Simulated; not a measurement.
## Ti (Im-3m, 1 atom in the cell): cost and accuracy of phonon frequencies

Aim: how much do the phonons of Ti (Im-3m, 1 atom in the cell) hang on the functional and the potentials, and what does each cost?

Calculated with an electronic-structure code; DFT PBEsol, scalar-relativistic, plane waves, PAW, in the first sound run; inputs show where later runs differ.

This is not the structure that Ti takes at ambient pressure and room temperature (hexagonal, No. 194); it is a model or a phase of other conditions.

### 1. Starting point

The structure is cubic, space group Im-3m (No. 229). The conventional cell has a = 3.282 Å, b = 3.282 Å, c = 3.282 Å, α = 90.00°, β = 90.00°, γ = 90.00°. Ti has 8 Ti at 2.84 Å nearest.

### 2. Relaxation

The cell and atoms are relaxed, since residual forces and stress would shift the frequencies.

File input.yaml:

```yaml
crystal:
  lattice:
    - [-1.641, 1.641, 1.641]
    - [1.641, -1.641, 1.641]
    - [1.641, 1.641, -1.641]
  atoms:
    - { symbol: Ti, position: [0.0, 0.0, 0.0] }
kpoints:
  mp_grid: { grid: [16, 16, 16] }
hamiltonian:
  xc: pbesol
scf:
  occupations: { method: gaussian, width: 0.1 }
output:
  forces: true
  stress: true
  eigenvalues: true
  write_density: true
  write_potential: true
  elf: true
  volumetric_format: npy
relax:
  adjacent_minimum: "off"
  f_tol: 0.005
  max_steps: 80
  cell: { stress_tol: 0.05 }
```

The run is started by

```console
> dft run input.yaml --threads 4 --pin off --max-ram 7168MiB --backend cpu --events-out ev --progress --plain --runs-dir out
```

Numbers of over 12 decimals in the logs are rounded to 6 here.

Output:

```text
Engine: dft, aarch64-unknown-linux-gnu
Pseudopotentials: kind: paw
Pseudopotential: Ti, paw, valence charge 12, recommended cutoff 420 eV (normal), Ti.paw
Functional definition: PBEsol
  exchange = pbesol_x
  correlation = pbesol_c
Crystal: 1 atoms, lattice volume = 17.676 Å³
Basis set: ecut = 420 eV, 369 PW (Γ), exchange–correlation on 40×40×40 points (8 copies of the dense FFT grid, shifted against one another)
Bands: 10, of which v1, the nominal top of the filled ones, is band 6 counted from 1 (5 counted from 0)
Symmetry: 48 space group operations
Space group: Im-3m (ITA 229), of the structure as read, at distance tolerance 2.6e-5 Å
k-points: 145 of 4096
Non-local potential: Ti, projectors of the file, l = 0: 3, l = 1: 2, l = 2: 3, l = 3: 1
PAW form: soft (Blöchl's): semilocal exchange-correlation on the pseudo side does not see the compensation charge
PAW frozen core: Ti, regenerated for the run's functional, and the local potential with it (the file was generated under x = pbe(κ = 0.804, μ = 0.219515), c = pbe(β = 0.066725))
PAW one-centre angular grid: Ti, 590 points (default); XC on 64 Gauss nodes
Initial density: superposition of atomic densities (neutral atoms: chi_scale 0, normalization atom), corrected by the library's trained network
Initial wavefunctions: pseudopotential atomic-orbital guess
Functional: x = pbesol(κ = 0.804, μ = 0.123457), c = pbesol(β = 0.046)
SCF iter   1: F=—  HF=-2473.773892 eV  |F-HF|=—  |Δ(HF+E_count)|=         —  Δρ=4.78e-3  dr2=2.26e-3  ethr=1.77e-3  ⟨swp⟩=4.4  Hψ=7678  notcnv=0
preconditioner: auto → none  [metal: Δε(μ)=0.023 eV  Ē_g=4.087 eV  σ=0.100 eV  W_gap=0.13  n_scr=0 (ndim 8)  ℏωp=17.7 eV  f_vac=0.000  D(μ)=2.15/eV (n_scr^D=42)]
SCF iter   2: F=—  HF=-2473.773006 eV  |F-HF|=—  |Δ(HF+E_count)|=   8.86e-4  Δρ=1.46e-3  dr2=3.52e-4  ethr=1.88e-5  ⟨swp⟩=3.0  Hψ=3847  notcnv=0  defer=15
SCF iter   3: F=—  HF=-2473.772946 eV  |F-HF|=—  |Δ(HF+E_count)|=   6.00e-5  Δρ=8.06e-4  dr2=5.17e-5  ethr=2.93e-6  ⟨swp⟩=2.1  Hψ=1845  notcnv=0  defer=15
SCF iter   4: F=—  HF=-2473.772949 eV  |F-HF|=—  |Δ(HF+E_count)|=   2.36e-6  Δρ=1.83e-4  dr2=2.64e-6  ethr=4.31e-7  ⟨swp⟩=1.0  Hψ=1434  notcnv=0  defer=15
iter 5 did not close the SCF: its close was put off for the readings that it lacked (scf_convergence_deferred on its scf_iter line)
SCF iter   5: F=-2473.772949 eV  HF=-2473.772949 eV  |F-HF|=6.82e-10  |Δ(HF+E_count)|=   1.64e-7  Δρ=1.85e-5  dr2=2.62e-8  ethr=2.20e-8  ⟨swp⟩=1.0  Hψ=1434  notcnv=0  defer=15
SCF iter   6: F=-2473.772949 eV  HF=-2473.772949 eV  |F-HF|=2.27e-12  |Δ(HF+E_count)|=   1.62e-9  Δρ=1.03e-6  dr2=9.33e-11  ethr=2.18e-10  ⟨swp⟩=4.5  Hψ=6543  notcnv=0
SCF 1 converged in 6 iterations: F = -2473.772949 eV  dr2 = 9.33e-11
  greatest PAW one-centre occupation: 0.999 electrons in one spin orbital (limit 2), on the Ti atom at site 0 (counted from 0), in its partial waves of l = 0
relax step   1: F+E_penalty+E_count = -2473.77294878 eV  Δ(F+E_penalty+E_count) = +0.000e0 eV  max|allowed force component| = 0.000e0 eV/Å  Δτ_max = 0.0000 Å  P = -6.837 GPa  Ω = 17.676 Å³  (6 SCF iters, dr2 threshold 1.00e-7 eV, accepted)
Crystal: 1 atoms, lattice volume = 15.546 Å³
Basis set: ecut = 420 eV, 321 PW (Γ), exchange–correlation on 40×40×40 points (8 copies of the dense FFT grid, shifted against one another)
Initial density: handed on by an earlier stage of this run
Initial wavefunctions: those handed on with the density
iter 1 solved again at ethr=1.49e-5 eV; its pass at ethr=3.10e-3 eV (dr2=1.79e-3 eV) is discarded
SCF iter   1: F=—  HF=-2473.776047 eV  |F-HF|=—  |Δ(HF+E_count)|=         —  Δρ=3.32e-3  dr2=1.81e-3  ethr=1.49e-5  ⟨swp⟩=1.0  Hψ=10366  notcnv=0
preconditioner: auto → none  [metal: Δε(μ)=0.031 eV  Ē_g=4.651 eV  σ=0.100 eV  W_gap=0.17  n_scr=0 (ndim 8)  ℏωp=18.8 eV  f_vac=0.000  D(μ)=1.59/eV (n_scr^D=18)]
SCF iter   2: F=—  HF=-2473.776350 eV  |F-HF|=—  |Δ(HF+E_count)|=   3.02e-4  Δρ=1.72e-3  dr2=2.28e-4  ethr=1.49e-5  ⟨swp⟩=2.1  Hψ=2152  notcnv=0
SCF iter   3: F=—  HF=-2473.776557 eV  |F-HF|=—  |Δ(HF+E_count)|=   2.08e-4  Δρ=4.90e-4  dr2=1.11e-5  ethr=1.90e-6  ⟨swp⟩=2.1  Hψ=2116  notcnv=0
SCF iter   4: F=—  HF=-2473.776685 eV  |F-HF|=—  |Δ(HF+E_count)|=   1.28e-4  Δρ=7.37e-5  dr2=6.71e-7  ethr=9.28e-8  ⟨swp⟩=2.0  Hψ=2322  notcnv=0
SCF iter   5: F=-2473.776686 eV  HF=-2473.776686 eV  |F-HF|=1.55e-11  |Δ(HF+E_count)|=   7.68e-7  Δρ=3.87e-6  dr2=1.40e-9  ethr=8.33e-10  ⟨swp⟩=7.6  Hψ=8741  notcnv=0
SCF 2 converged in 5 iterations: F = -2473.776686 eV  dr2 = 1.40e-9
relax step   2: F+E_penalty+E_count = -2473.77668577 eV  Δ(F+E_penalty+E_count) = -3.737e-3 eV  max|allowed force component| = 0.000e0 eV/Å  Δτ_max = 0.0000 Å  P = +7.689 GPa  Ω = 15.546 Å³  energy of the carried Pulay correction = +1.294e-4 eV  (5 SCF iters, dr2 threshold 1.00e-7 eV, accepted)
Crystal: 1 atoms, lattice volume = 16.605 Å³
iter 1 solved again at ethr=3.57e-6 eV; its pass at ethr=3.10e-3 eV (dr2=4.29e-4 eV) is discarded
SCF iter   1: F=—  HF=-2473.798593 eV  |F-HF|=—  |Δ(HF+E_count)|=         —  Δρ=1.59e-3  dr2=4.53e-4  ethr=3.57e-6  ⟨swp⟩=1.7  Hψ=9921  notcnv=0
preconditioner: auto → none  [metal: Δε(μ)=0.001 eV  Ē_g=4.321 eV  σ=0.100 eV  W_gap=0.01  n_scr=0 (ndim 8)  ℏωp=18.2 eV  f_vac=0.000  D(μ)=1.76/eV (n_scr^D=18)]
SCF iter   2: F=—  HF=-2473.798729 eV  |F-HF|=—  |Δ(HF+E_count)|=   1.36e-4  Δρ=9.41e-4  dr2=7.72e-5  ethr=3.57e-6  ⟨swp⟩=2.2  Hψ=2155  notcnv=0
SCF iter   3: F=—  HF=-2473.798788 eV  |F-HF|=—  |Δ(HF+E_count)|=   5.85e-5  Δρ=2.47e-4  dr2=3.23e-6  ethr=6.44e-7  ⟨swp⟩=2.1  Hψ=2132  notcnv=0
SCF iter   4: F=—  HF=-2473.798825 eV  |F-HF|=—  |Δ(HF+E_count)|=   3.74e-5  Δρ=4.92e-5  dr2=2.12e-7  ethr=2.69e-8  ⟨swp⟩=2.2  Hψ=2346  notcnv=0
SCF iter   5: F=-2473.798826 eV  HF=-2473.798826 eV  |F-HF|=2.56e-9  |Δ(HF+E_count)|=   7.62e-7  Δρ=3.95e-6  dr2=1.37e-9  ethr=8.33e-10  ⟨swp⟩=7.6  Hψ=8634  notcnv=0
SCF 3 converged in 5 iterations: F = -2473.798826 eV  dr2 = 1.37e-9
relax step   3: F+E_penalty+E_count = -2473.79882607 eV  Δ(F+E_penalty+E_count) = -2.214e-2 eV  max|allowed force component| = 0.000e0 eV/Å  Δτ_max = 0.0000 Å  P = -0.581 GPa  Ω = 16.605 Å³  energy of the carried Pulay correction = +6.303e-5 eV  (5 SCF iters, dr2 threshold 1.00e-7 eV, accepted)
[...]
relax step   4: F+E_penalty+E_count = -2473.79898595 eV  Δ(F+E_penalty+E_count) = -1.599e-4 eV  max|allowed force component| = 0.000e0 eV/Å  Δτ_max = 0.0000 Å  P = -0.019 GPa  Ω = 16.523 Å³  energy of the carried Pulay correction = +6.805e-5 eV  (4 SCF iters, dr2 threshold 1.00e-7 eV, accepted)
Initial wavefunctions: pseudopotential atomic-orbital guess (no wavefunctions were taken with the density)
iter 1 solved again at ethr=4.61e-8 eV; its pass at ethr=3.10e-3 eV (dr2=5.53e-6 eV) is discarded
SCF iter   1: F=—  HF=-2473.798906 eV  |F-HF|=—  |Δ(HF+E_count)|=         —  Δρ=4.92e-5  dr2=5.56e-8  ethr=4.61e-8  ⟨swp⟩=2.0  Hψ=10860  notcnv=0
preconditioner: auto → none  [metal: Δε(μ)=0.004 eV  Ē_g=4.355 eV  σ=0.100 eV  W_gap=0.02  n_scr=0 (ndim 8)  ℏωp=18.3 eV  f_vac=0.000  D(μ)=1.74/eV (n_scr^D=18)]
SCF iter   2: F=—  HF=-2473.798905 eV  |F-HF|=—  |Δ(HF+E_count)|=   6.56e-7  Δρ=2.37e-5  dr2=1.34e-8  ethr=4.64e-10  ⟨swp⟩=2.2  Hψ=2122  notcnv=0
SCF iter   3: F=—  HF=-2473.798905 eV  |F-HF|=—  |Δ(HF+E_count)|=   7.90e-9  Δρ=7.44e-6  dr2=3.72e-9  ethr=1.12e-10  ⟨swp⟩=1.8  Hψ=1690  notcnv=0
SCF iter   4: F=—  HF=-2473.798905 eV  |F-HF|=—  |Δ(HF+E_count)|=  2.13e-10  Δρ=1.23e-6  dr2=7.26e-11  ethr=3.10e-11  ⟨swp⟩=2.1  Hψ=2091  notcnv=0
SCF iter   5: F=-2473.798905 eV  HF=-2473.798905 eV  |F-HF|=4.55e-13  |Δ(HF+E_count)|=  3.91e-11  Δρ=5.15e-8  dr2=4.67e-13  ethr=1.00e-12  ⟨swp⟩=4.5  Hψ=4825  notcnv=0
SCF 5 converged in 5 iterations: F = -2473.798905 eV  dr2 = 4.67e-13
relax step   5: F+E_penalty+E_count = -2473.79890512 eV  Δ(F+E_penalty+E_count) = +8.083e-5 eV  max|allowed force component| = 0.000e0 eV/Å  Δτ_max = 0.0000 Å  P = -0.011 GPa  Ω = 16.523 Å³  stress off target by 1.10e-2 GPa  SCF on the basis re-selected at this cell (its energy is not comparable with the rows above)  (5 SCF iters)
basis re-selected at this cell: Δ(F+E_penalty+E_count) = +8.083e-5 eV, ΔP = +0.008 GPa vs the last step (what re-selecting the basis moved, of the pressure what is left beyond the Pulay correction that the steps carried, after the strain that the cell walked since its last selection, with what the two solves' SCF thresholds leave and, on support functions, any second-order correction that the steps lacked; it is no measure of the basis error at this ecutwfc). This SCF's stress stands 1.10e-2 GPa from its target on what of the cell is left free (relax.cell.stress_tol is 5.00e-2 GPa) and its largest allowed force component is 0.00e0 eV/Å (relax.f_tol is 5.00e-3 eV/Å): [rest of the remark cut]
SCF converged after 5 iterations
Free energy (F): -2473.798905 eV
Harris-Foulkes:  -2473.798905 eV  (|F-HF|=4.55e-13)
Internal energy: -2473.790210 eV  (E = F + TS)
E sigma→0 (E₀):  -2473.794557 eV
Entropy (-TS):   -0.008696 eV (-8.696 meV/atom)
Fermi energy:    13.790078 eV
--- Per-component energies (eV) ---
  E_band       = -146.737463
  E_kinetic    = 273.693531
  E_local      = -786.404659  (includes V_loc(G=0)·N_el)
  E_nonlocal   = 9.819887
  E_hartree    = 324.574083
  E_xc         = -96.991813
  E_vxc        = -121.898495  (∫ρ·V_xc dr)
  E_paw        = -1022.845552  (= ΣΔE_a)
  E_vpaw       = -171.096036  (= ΣTr[D̂ρ^β])
  E_aug_tail   = 0.000119  (compensation charges beyond the density's cutoff)
  E_ewald      = -1175.775190
  E_core_change = 0.139384  (= ΣΔE_core)
  E_smearing   = -0.008696  (= −TS)
  E_closure    = 0.000000  (closes the sum)
  Σ components = -2473.798905   (vs F -2473.798905, Δ=0.00e0)
--- Forces (eV/Å), atoms counted from 1 ---
  atom   1  Ti     0.00000000     0.00000000     0.00000000
  max |Σ_I F_I| component: 1.23e-32 eV/Å
--- Stress (GPa, compression-positive) ---
       -0.011045      -0.000000      -0.000000
       -0.000000      -0.011045      -0.000000
       -0.000000      -0.000000      -0.011045
  P = ⅓ Tr σ = -0.0110 GPa (-0.110 kbar)
--- Band table (eV; the first three rows and the last of 145) ---
  k-point 0: bands = ["-42.3648", "-18.2685", "-18.2685", "-18.2685", "7.7584", "14.8224", "14.8224", "14.8224", "16.7133", "16.7133"]
  k-point 1: bands = ["-42.3586", "-18.3006", "-18.2782", "-18.2687", "7.8987", "14.7559", "14.8041", "14.9272", "16.6344", "16.7171"]
  k-point 2: bands = ["-42.3408", "-18.3915", "-18.3059", "-18.2694", "8.3058", "14.5720", "14.7193", "15.2343", "16.4688", "16.7320"]
  k-point 144: bands = ["-42.0849", "-18.8172", "-18.8172", "-18.8172", "11.5060", "11.5060", "17.9956", "17.9956", "17.9956", "22.5400"]
--- Relaxed structure (4 steps of the walk, 4 accepted, 1 SCFs on fresh bases) ---
  F+E_penalty+E_count = -2473.79890512 eV   max|allowed force component| = 0.000e0 eV/Å   (the final SCF, on the basis selected at the relaxed cell)
  cell:  # Å, volume = 16.5227 Å³
    - [-1.604501, 1.604501, 1.604501]
    - [1.604501, -1.604501, 1.604501]
    - [1.604501, 1.604501, -1.604501]
  atoms:
    - { symbol: Ti, position: [0.0, 0.0, 0.0] }
```

The job ended after 2.3 s (4 threads of Arm Neoverse V2, shared host; peak memory 0.32 GiB; 7.7 s of CPU time).

The steps of the relaxation:

```
step  energy less that of the first step (eV)  largest force component (eV/Å)  pressure (GPa)  volume (Å³)
   1                                   0.0000                          0.0000           -6.84        17.68
   2                                  -0.0037                          0.0000            7.69        15.55
   3                                  -0.0259                          0.0000           -0.58        16.61
   4                                  -0.0260                          0.0000           -0.02        16.52
  5*                                  -0.0260                          0.0000           -0.01        16.52
```

Relaxation steps marked * repeat the geometry before them on a plane-wave basis chosen anew for their cell, so energy and pressure can jump there.

| conventional cell, symmetrised | before | after | change |
| --- | --- | --- | --- |
| a (Å) | 3.282 | 3.209 | -2.2 % |
| b (Å) | 3.282 | 3.209 | -2.2 % |
| c (Å) | 3.282 | 3.209 | -2.2 % |
| volume (Å³/atom) | 17.68 | 16.52 | -6.5 % |

Final coordinates:

```xyz
1
Lattice="-1.6045 1.6045 1.6045 1.6045 -1.6045 1.6045 1.6045 1.6045 -1.6045" Properties=species:S:1:pos:R:3 pbc="T T T"
Ti    0.0000    0.0000    0.0000
```

Numbers from this step:

```yaml
pressure: -0.01105 GPa
volume_per_atom: 16.52 Å³
gap_on_the_k_mesh: 0 eV
```

Electrostatic potential energy in the ac plane of the conventional cell at fractional y = 0.000, with atoms of Ti within 0.2 Å of it. With pseudopotentials it is smooth inside the atoms' cores, unlike the true potential.

Ten even steps from '0' (-24 eV) to '9' (16 eV), each cell a mean:
```
00036899985200
00247999986310
23578999998643
66789999999876
89999999999999
99999999999999
99999999999999
99999999999999
77899999999987
34578999998754
01358999997421
00136999986200
00026899985200
```
Columns run along a (3.2 Å; values clipped at the 3rd and 97th percentile), rows up along c (3.2 Å), edges of the conventional cell, whose origin can differ from the input's. Atoms in or near the plane, at fractional coordinates: Ti at (0.00, 0.00).

ELF in the ac plane of the conventional cell at fractional y = 0.000, with atoms of Ti within 0.2 Å of it. It is the smooth field of the valence electrons, not physical close to the nuclei.

Ten even steps from '_' (0.07) to '@' (0.59), each cell a mean:
```
--**@@##::::++##==..--%%@@++
%%@@@@++::--**%%**::::**@@@@
%%##==::::++%%@@##==..::++##
::::::::==##%%@@%%**--::::::
::::--++##%%%%%%%%%%##++--::
++**##%%@@%%####%%%%@@%%##**
**##%%@@@@%%######%%@@@@%%##
----++**%%%%%%%%%%%%##**==--
......--++%%%%@@%%##==::....
**++--..::**%%@@%%==::::==++
@@@@##--..==##%%**--::==%%@@
==##@@**::::++##++::--##@@**
__==@@##::::++##==..--@@%%::
```
Columns run along a (3.2 Å), rows up along c (3.2 Å), edges of the conventional cell, whose origin can differ from the input's. Atoms in or near the plane, at fractional coordinates: Ti at (0.00, 0.00).

Valence density in the ac plane of the conventional cell at fractional y = 0.000, with atoms of Ti within 0.2 Å of it. It is the smooth field of the valence electrons, not physical close to the nuclei.

Ten even steps from '0' (0 e/Å³) to '9' (10 e/Å³), each cell a mean:
```
97410000000258
64200000000135
11000000000001
00000000000000
00000000000000
00000000000000
00000000000000
00000000000000
00000000000000
10000000000001
43100000000023
87310000000157
98510000000269
```
Columns run along a (3.2 Å), rows up along c (3.2 Å), edges of the conventional cell, whose origin can differ from the input's. Atoms in or near the plane, at fractional coordinates: Ti at (0.00, 0.00).

In this step the volume went from 17.68 to 16.52 Å³/atom.

### 3. Relaxing to small forces for the phonons

Phonons need a cell at rest on their own settings, so the relaxation is repeated with tight tolerances on forces and stress on the k mesh and occupations of the first response run.

File input.yaml:

```yaml
crystal:
  lattice:
    - [-1.6045007489, 1.6045007489, 1.6045007489]
    - [1.6045007489, -1.6045007489, 1.6045007489]
    - [1.6045007489, 1.6045007489, -1.6045007489]
  atoms:
    - { symbol: Ti, position: [0.0, 0.0, 0.0] }
kpoints:
  mp_grid: { grid: [16, 16, 16] }
hamiltonian:
  xc: pbesol
scf:
  occupations: { method: methfessel_paxton, width: 0.15 }
output:
  forces: true
  stress: true
  eigenvalues: true
relax:
  adjacent_minimum: "off"
  f_tol: 0.001
  max_steps: 60
  cell: { stress_tol: 0.01 }
```

Output:

```text
[...]
Crystal: 1 atoms, lattice volume = 16.523 Å³
Basis set: ecut = 420 eV, 321 PW (Γ), exchange–correlation on 40×40×40 points (8 copies of the dense FFT grid, shifted against one another)
Bands: 10, of which v1, the nominal top of the filled ones, is band 6 counted from 1 (5 counted from 0)
Symmetry: 48 space group operations
[...]
k-points: 145 of 4096
[...]
0.000000      -0.000000      -0.000606
  P = ⅓ Tr σ = -0.0006 GPa (-0.006 kbar)
--- Band table (eV; the first three rows and the last of 145) ---
[...]
--- Relaxed structure (3 steps of the walk, 3 accepted, 1 SCFs on fresh bases) ---
[...]
cell:  # Å, volume = 16.5064 Å³
    - [-1.603974, 1.603974, 1.603974]
    - [1.603974, -1.603974, 1.603974]
    - [1.603974, 1.603974, -1.603974]
  atoms:
    - { symbol: Ti, position: [0.0, 0.0, 0.0] }
[key lines of the parts left out:]
SCF converged after 5 iterations
Free energy (F): -2473.793438 eV
Fermi energy:    13.806908 eV
```

Elapsed: 1.7 s, on 4 threads; peak memory 0.3 GiB.

Little changed from the start: no atom moved by 0.005 Å and no cell edge by 0.1 %.

Numbers from this step:

- pressure: -6.06e-4 GPa
- volume per atom: 16.51 Å³

The forces vanish by symmetry and the pressure is -0.001 GPa, within the tolerances set. The cell now holds 16.51 Å³/atom.

[end of part 1 of 3]

[Logs are printed without paths, hosts, clocks, repeated set-up lines and the standing remarks that a program may print on its own settings, such as how far it seeks lower states.]

[Hosts, paths, dates, database ids (printed as entryN), source tags and the programs' standing remarks are cut or masked in the printed files.]
